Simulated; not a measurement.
# Bands by layer and vacuum level of monolayer Bi2Te2Se

Wanted: the bands by layer, the work function or ionisation potential, and valence spectra of monolayer Bi2Te2Se.

Main program and level: unnamed code; DFT, r2SCAN, plane-wave PAW, default files, scalar-relativistic, in the first sound run; inputs show where later runs differ.

**1. Set-up**

The structure is trigonal, space group R-3m (No. 166). The conventional cell has a = 4.322 Å, b = 4.322 Å, c = 31.757 Å, α = 90.00°, β = 90.00°, γ = 120.00°. Nearest to Bi lie 3 Te at 3.05 Å and 3 Se at 3.11 Å. Nearest to Te lie 3 Bi at 3.05 Å. Nearest to Se lie 6 Bi at 3.11 Å. Farther neighbours and most contacts between anions are not listed.

As a file:

```cif
data_structure
_symmetry_space_group_name_H-M 'P 1'
_symmetry_Int_Tables_number 1
_cell_length_a 10.8757
_cell_length_b 10.8757
_cell_length_c 10.8757
_cell_angle_alpha 22.922
_cell_angle_beta 22.922
_cell_angle_gamma 22.922
_cell_volume 171.24
loop_
_atom_site_label
_atom_site_type_symbol
_atom_site_fract_x
_atom_site_fract_y
_atom_site_fract_z
_atom_site_occupancy
Bi1 Bi 0.39172 0.39172 0.39172 1
Bi2 Bi 0.60828 0.60828 0.60828 1
Te3 Te 0.78040 0.78040 0.78040 1
Te4 Te 0.21960 0.21960 0.21960 1
Se5 Se 0.00000 0.00000 0.00000 1
```

**2. The crystal that the slab is cut from**

The crystal itself, as given and without relaxation, is the reference for what the surface changes.

input.yaml

```yaml
crystal:
  lattice:
    - [2.1609687617, 1.2476358963, 10.5855712543]
    - [-2.1609687617, 1.2476358963, 10.5855712543]
    - [0.0, -2.4952717926, 10.5855712543]
  atoms:
    - { symbol: Bi, position: [0.39172124, 0.39172124, 0.39172124] }
    - { symbol: Bi, position: [0.60827876, 0.60827876, 0.60827876] }
    - { symbol: Te, position: [0.78040487, 0.78040487, 0.78040487] }
    - { symbol: Te, position: [0.21959513, 0.21959513, 0.21959513] }
    - { symbol: Se, position: [0.0, 0.0, 0.0] }
kpoints:
  mp_grid: { grid: [8, 8, 8] }
scf:
  occupations: { method: fermi_dirac, width: 0.02 }
  n_extra_bands: 12
hamiltonian:
  xc: r2scan
  pseudopotentials: { kind: paw }
output:
  forces: true
  stress: true
  efg: { contact_densities: true }
  dos:
    projected: true
    de: 0.05
    e_range: [-30, 12]
    nscf_kmesh: { grid: [10, 10, 10] }
```

On the command line:

```sh
dft run input.yaml --threads 4 --pin off --max-ram 12288MiB --backend cpu --events-out ev --progress --plain --runs-dir out
```

Numbers of over 12 decimals in the logs are rounded to 6 here.

The program printed:

```text
basis.fft_grid_basis auto: the FFT boxes are laid along the combinations [[1, 0, -1], [0, 1, -1], [0, 0, 1]] of the cell's own vectors, 4.322, 4.322 and 10.876 Å long. The dense box has 32×32×80 points. Along the cell's own vectors, as sized, it would have 80×80×80, 6.25 times as many. Of the 12 symmetry operations that the crystal satisfies within crystal.symmetry.tolerance (time reversal apart; of a slab, those tha [...]
scf.n_extra_bands = 12 over 39 filled bands (N_el = 78.0): the run solves 51 bands
Te, Bi: output.efg is read without spin–orbit coupling, which moves field gradients at and beside such atoms by some per cent and up to a factor of two; PAW files take it under magnetization.noncollinear and magnetization.spin_orbit
Engine: dft, x86_64-unknown-linux-gnu
Pseudopotentials: kind: paw
Pseudopotential: Bi, paw, valence charge 15, recommended cutoff 500 eV (meta_gga), Bi.paw
Pseudopotential: Te, paw, valence charge 16, recommended cutoff 500 eV (meta_gga), Te.paw
Pseudopotential: Se, paw, valence charge 16, recommended cutoff 500 eV (meta_gga), Se.paw
Functional definition: r2SCAN
  parameter k0 = 0.174
  parameter k1 = 0.065
  parameter a1 = 4.9479
  exchange = r2scan_x(k0 = k0, k1 = k1, a1 = a1)
  correlation = r2scan_c
Crystal: 5 atoms, lattice volume = 171.239 Å³
Basis set: ecut = 500 eV, 4341 PW (Γ), FFT grids on a1−a3, a2−a3, a3, exchange–correlation on 128×128×320 points (64 copies of the dense FFT grid, shifted against one another)
Bands: 51, of which v1, the nominal top of the filled ones, is band 39 counted from 1 (38 counted from 0)
Symmetry: 12 space group operations
Space group: R-3m (ITA 166), of the structure as read, at distance tolerance 5.6e-5 Å
k-points: 65 of 512
Non-local potential: Bi, projectors of the file, l = 0: 2, l = 1: 2, l = 2: 2, l = 3: 2
Non-local potential: Te, projectors of the file, l = 0: 2, l = 1: 2, l = 2: 2, l = 3: 2
Non-local potential: Se, projectors of the file, l = 0: 2, l = 1: 2, l = 2: 3, l = 3: 1
PAW form: soft (Blöchl's): semilocal exchange-correlation on the pseudo side does not see the compensation charge
PAW frozen core: Bi, regenerated for the run's functional (the file was generated under x = pbe(κ = 0.804, μ = 0.219515), c = pbe(β = 0.066725))
PAW frozen core: Te, regenerated for the run's functional (the file was generated under x = pbe(κ = 0.804, μ = 0.219515), c = pbe(β = 0.066725))
PAW frozen core: Se, regenerated for the run's functional (the file was generated under x = pbe(κ = 0.804, μ = 0.219515), c = pbe(β = 0.066725))
PAW one-centre angular grid: Bi, 590 points (default); XC on 160 Gauss nodes
PAW one-centre angular grid: Te, 590 points (default); XC on 160 Gauss nodes
PAW one-centre angular grid: Se, 590 points (default); XC on 160 Gauss nodes
Initial density: superposition of atomic densities (neutral atoms: chi_scale 0, normalization atom), corrected by the library's trained network
Initial wavefunctions: pseudopotential atomic-orbital guess
Functional: x = r2scan, c = r2scan; τ floored in thin density (d = 2e-4 eV/Å³)
SCF iter   1: F=—  HF=-44291.584636 eV  |F-HF|=—  |Δ(HF+E_count)|=         —  Δρ=3.67e-3  dr2=3.26e-2  dr2_τ=8.32e-3  ethr=1.77e-3  ⟨swp⟩=8.4  Hψ=15453  notcnv=0  defer=53
preconditioner: auto → Resta (q_TF=auto, 2.393 Å⁻¹)  ε∞=3.0  [insulator: Δε(μ)=0.726 eV  Ē_g=10.609 eV  σ=0.020 eV  W_gap=1.00  n_scr=44 (ndim 8)  ℏωp=15.0 eV  f_vac=0.051  D(μ)=0.00/eV (n_scr^D=0)  ε∞_Penn≈3.0]
SCF iter   2: F=—  HF=-44291.595489 eV  |F-HF|=—  |Δ(HF+E_count)|=   1.09e-2  Δρ=1.86e-3  dr2=5.49e-3  dr2_τ=2.50e-4  ethr=4.18e-5  ⟨swp⟩=3.0  Hψ=7150  notcnv=0  defer=324
SCF iter   3: F=—  HF=-44291.596509 eV  |F-HF|=—  |Δ(HF+E_count)|=   1.02e-3  Δρ=6.27e-4  dr2=6.34e-4  dr2_τ=2.68e-5  ethr=7.04e-6  ⟨swp⟩=3.0  Hψ=5980  notcnv=0  defer=324
SCF iter   4: F=—  HF=-44291.596709 eV  |F-HF|=—  |Δ(HF+E_count)|=   2.00e-4  Δρ=2.26e-4  dr2=2.39e-4  dr2_τ=2.83e-6  ethr=8.13e-7  ⟨swp⟩=2.0  Hψ=5526  notcnv=0  defer=324
SCF iter   5: F=—  HF=-44291.596727 eV  |F-HF|=—  |Δ(HF+E_count)|=   1.87e-5  Δρ=1.06e-4  dr2=1.21e-4  dr2_τ=5.15e-7  ethr=3.07e-7  ⟨swp⟩=2.0  Hψ=3379  notcnv=0  defer=324
SCF iter   6: F=—  HF=-44291.596720 eV  |F-HF|=—  |Δ(HF+E_count)|=   7.35e-6  Δρ=4.65e-5  dr2=1.78e-5  dr2_τ=5.44e-8  ethr=1.55e-7  ⟨swp⟩=1.1  Hψ=2995  notcnv=0  defer=324
SCF iter   7: F=—  HF=-44291.596772 eV  |F-HF|=—  |Δ(HF+E_count)|=   5.18e-5  Δρ=1.15e-5  dr2=7.31e-7  dr2_τ=5.74e-9  ethr=2.28e-8  ⟨swp⟩=1.5  Hψ=3090  notcnv=0  defer=324
SCF iter   8: F=-44291.596772 eV  HF=-44291.596772 eV  |F-HF|=2.08e-9  |Δ(HF+E_count)|=   9.95e-8  Δρ=1.56e-6  dr2=3.45e-9  dr2_τ=1.48e-10  ethr=1.28e-10  ⟨swp⟩=12.2  Hψ=19456  notcnv=0
SCF 1 converged in 8 iterations: F = -44291.596772 eV  dr2 = 3.45e-9
  greatest PAW one-centre occupation: 1.000 electrons in one spin orbital (limit 2), on the Se atom at site 4 (counted from 0), in its partial waves of l = 2
NSCF: frozen V_eff on 116 k-points
SCF converged after 8 iterations
Free energy (F): -44291.596772 eV
Harris-Foulkes:  -44291.596772 eV  (|F-HF|=2.08e-9)
Internal energy: -44291.596772 eV  (E = F + TS)
E sigma→0 (E₀):  -44291.596772 eV
Fermi energy:    8.189297 eV
--- Per-component energies (eV) ---
  E_band       = -1235.733065
  E_kinetic    = 1077.983550
  E_local      = -9045.618955  (includes V_loc(G=0)·N_el)
  E_nonlocal   = -90.324398
  E_hartree    = 4295.360594
  E_xc         = -610.677232
  E_vxc        = -641.992892  (∫ρ·V_xc dr)
  E_paw        = -32674.330143  (= ΣΔE_a)
  E_vpaw       = -1166.835235  (= ΣTr[D̂ρ^β])
  E_aug_tail   = -0.000835  (compensation charges beyond the density's cutoff)
  E_vtau       = 40.336788  (kinetic-family band-sum trace: ∫τ·v_τ [+ j·A + Jᵃ·Aᵃ] dr)
  E_ewald      = -7244.545389
  E_core_change = 0.556035  (= ΣΔE_core)
  E_smearing   = -0.000000  (= −TS)
  E_closure    = 0.000000  (closes the sum)
  Σ components = -44291.596772   (vs F -44291.596772, Δ=0.00e0)
--- Forces (eV/Å), atoms counted from 1 ---
  atom   1  Bi     0.00000000     0.00000000     0.05978473
  atom   2  Bi     0.00000000    -0.00000000    -0.05978473
  atom   3  Te     0.00000000     0.00000000    -0.03495619
  atom   4  Te     0.00000000    -0.00000000     0.03495619
  atom   5  Se     0.00000000     0.00000000    -0.00000000
  max |Σ_I F_I| component: 4.16e-17 eV/Å
--- Stress (GPa, compression-positive) ---
        0.077177       0.000000       0.000000
        0.000000       0.077177       0.000000
        0.000000       0.000000      -0.002399
  P = ⅓ Tr σ = 0.0507 GPa (0.507 kbar)
--- PAW observables at the nuclei: V_zz in 10²¹ V/m², potentials from the cell's mean, atoms counted from 1 ---
  atom   1  Bi V_zz =    +0.233527   η = 0.0000   by run symmetry: allowed
            electrostatic potential = -17827.616154 V   contact ρ = 17899091.407331 e/Å³
  atom   2  Bi V_zz =    +0.233527   η = 0.0000   by run symmetry: allowed
            electrostatic potential = -17827.616154 V   contact ρ = 17899091.407331 e/Å³
  atom   3  Te V_zz =    -2.816205   η = 0.0000   by run symmetry: allowed
            electrostatic potential = -8647.639435 V   contact ρ = 1467837.189122 e/Å³
  atom   4  Te V_zz =    -2.816205   η = 0.0000   by run symmetry: allowed
            electrostatic potential = -8647.639435 V   contact ρ = 1467837.189122 e/Å³
  atom   5  Se V_zz =    +3.126021   η = 0.0000   by run symmetry: allowed
            electrostatic potential = -4712.143764 V   contact ρ = 262664.033763 e/Å³
--- Band table (eV; the first three rows and the last of 65) ---
  k-point 0: bands = [... 35 lower, 6.7020, 7.1037, 7.1037, 7.8240, 8.5554, 9.3290, 9.3290, 10.2753, ... 8 higher]
  k-point 1: bands = [... 35 lower, 6.7358, 6.9660, 7.0123, 7.3768, 9.3042, 9.7153, 9.8866, 10.2873, ... 8 higher]
  k-point 2: bands = [... 35 lower, 6.3384, 6.8187, 6.9625, 7.4234, 9.2220, 10.0696, 10.3366, 10.8185, ... 8 higher]
  k-point 64: bands = [... 35 lower, 6.7863, 6.9934, 6.9934, 7.3288, 8.8733, 9.4864, 9.4864, 10.1909, ... 8 higher]
```

The job ended after 30 s (4 threads of Intel Xeon Platinum 8488C (Sapphire Rapids), shared host; peak memory 1.4 GiB).

This step gave:

```yaml
free_energy: -44291.5968 eV
fermi_energy: 8.189 eV
symmetry_operations: 12
pressure: 0.05065 GPa
gap_on_the_k_mesh: 0.7314 eV
zero_of_energy: valence-band maximum
share_of_occupied_states_in_no_projected_shell: 0.0037 of the occupied states in the window
```

The DOS has structure finer than the step of the table below, so its rows give means over 2 eV, whole bins alone (the curve runs from -25.2 to 7.49 eV). Peaks (eV: height): total -23.7: 200; Te 5p -2.4: 2.79, -0.9: 3.78, -0.6: 3.79, 2.3: 1.75; Bi 6p -3.2: 1.92, 1.9: 2.94, 2.2: 2.86, 3.8: 2.41; Se 4p -3.2: 1.37, -0.9: 2.13, -0.6: 2.01, 3.8: 0.888; Te 5s -11.5: 2.08, -10.2: 1.77.

Table of DOS by E, zero at the valence-band maximum; means over each step; 7 of 8 lines; values in states/eV/cell:

```tsv
E (eV)	total	Te 5p	Bi 6p	Se 4p	Te 5s	Bi 6s	Se 4s
-24	10.00	0.00482	5.0e-4	0.00274	0.00234	2.3e-5	0.00126
-22	0	0	0	0	0	0	0
-20	0	0	0	0	0	0	0
-18	0	0	0	0	0	0	0
-16	0	0	0	0	0	0	0
-14	0.577	0.0123	0.0499	0.00506	0.0333	0.151	0.324
-12	2.41	0.0810	0.171	0.0386	0.747	0.858	0.509
-10	1.76	0.0524	0.0957	0.0391	0.887	0.646	0.0363
-8	0.250	0.00919	0.00789	0.00459	0.0962	0.107	0.0254
-6	0.00317	7.4e-4	0.00138	9.5e-4	7.5e-5	0	0
-4	2.84	0.866	1.07	0.800	0.0474	0.0195	0.0138
-2	4.31	2.20	1.00	0.908	0.0587	0.0664	0.0269
0	1.85	1.06	0.0929	0.535	0.0111	0.121	0.00318
2	3.24	1.03	1.84	0.0907	0.0634	0.0204	0.0520
4	3.08	0.565	1.42	0.514	0.0413	0.00432	0.00235
6	1.99	0.0353	0.0511	0.0153	0.00261	6.4e-4	1.0e-4
```

Recipe: projected DOS times atomic cross section and asymmetry factor (linear light, 10° from the polarisation), occupied states only, Fermi edge at 300 K, a Lorentzian width of 0.05 eV growing by 0.03 eV per eV of binding energy, and a resolution of 0.15 eV. Curves are cut 10 eV under the photon energy, above any shell that the free atom's threshold puts out of reach, or at the lower edge of the window: 11.2 eV at 21.2 eV, 25.2 eV at 60 eV, 25.2 eV at 400 eV, 25.2 eV at 1486.7 eV and 25.2 eV at 5414.7 eV. Matrix elements of the solid and inelastic losses aren't modelled, nor non-dipole terms, which matter above 3 keV.

Share of each shell in the spectrum's area (%), by photon energy:

```tsv
shell	21.2 eV	60 eV	400 eV	1486.7 eV	5414.7 eV
Bi 6s	2.3	0.1	5.6	2.6	5.0
Bi 6p	23.1	0.8	2.4	2.0	3.7
Bi 5d	0.0	97.4	44.8	78.8	74.5
Te 5s	0.2	0.6	11.5	4.1	5.9
Te 5p	41.7	0.5	14.4	6.3	6.0
Se 4s	0.0	0.5	7.9	2.6	3.2
Se 4p	32.7	0.2	13.3	3.6	1.8
```

(Part 1 of 4 ends here.)

[Logs are printed without paths, hosts, clocks, repeated set-up lines and the standing remarks that a program may print on its own settings, such as how far it seeks lower states.]

[Hosts, paths, dates, database ids (printed as entryN), source tags and the programs' standing remarks are cut or masked in the printed files.]

[Maps of the electrostatic potential energy from the program leave out the sawtooth potential of an applied field or a dipole correction, so their vacuum need not be flat; work functions include it.]
